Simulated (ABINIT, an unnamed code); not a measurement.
Planning a run of ABINIT 10.8.3.22 (patched build) on InP (F-43m). The input:

```
acell 3*1.0 Angstrom
rprim 
  0.000000000000 2.930500000000 2.930500000000
  2.930500000000 -0.000000000000 2.930500000000
  2.930500000000 2.930500000000 0.000000000000
ntypat 2
znucl 49 15
natom 2
typat 1 2
xred 
  0.000000000000 0.000000000000 0.000000000000
  0.250000000000 0.250000000000 0.250000000000
pp_dirpath "pseudos"
pseudos "In.upf, P.upf"
ecut 31
ngkpt 4 4 4
nshiftk 1
shiftk 0 0 0
kptopt 1
chksymbreak 0
istwfk *1
occopt 1
irdwfk 1
optdriver 4
nband 90
gwcalctyp 0
ecutsigx 31
symsigma 1
nkptgw 1
kptgw 
  0.0000000000 0.0000000000 0.0000000000
bdgw 
  7 13
ecuteps 6.5
irdscr 1
ppmodel 1
indata_prefix "in"
outdata_prefix "out"
tmpdata_prefix "tmp"
```

The database entry behind the starting cell differs from later determinations by our own check (0.1 to 0.3 % short, probably kX units), so it need not match the best structure at ambient conditions.

```sh
abinit run.abi > log
```

How long will it take on 1 MPI rank of Intel Xeon Platinum 8375C at 2.90GHz (Ice Lake), shared host, and how much memory?

It took 18 s; on shared hardware allow 8.8 s to 35 s. Peak host memory was 0.43 GiB.

[Paths, hosts, dates, memory and timing lines, banners, echoed tables and standing remarks are left out of the program output.]

[Logs are printed without paths, hosts, clocks, repeated set-up lines and the standing remarks that a program may print on its own settings, such as how far it seeks lower states.]

[Runs of the session that timed out or met a known fault of the program may be left out.]

[Hosts, paths, dates, database ids (printed as entryN), source tags and the programs' standing remarks are cut or masked in the printed files.]

[G0W0 gaps are taken among the corrected bands and points alone; a level outside them can change the order at an edge.]

[Where the unnamed code stands beside ABINIT at settings called matched, ABINIT's density can come from a denser mesh and the files from another edition; pairs whose starting gaps differed by over 0.03 eV were left out, so agreement reads better than it is.]
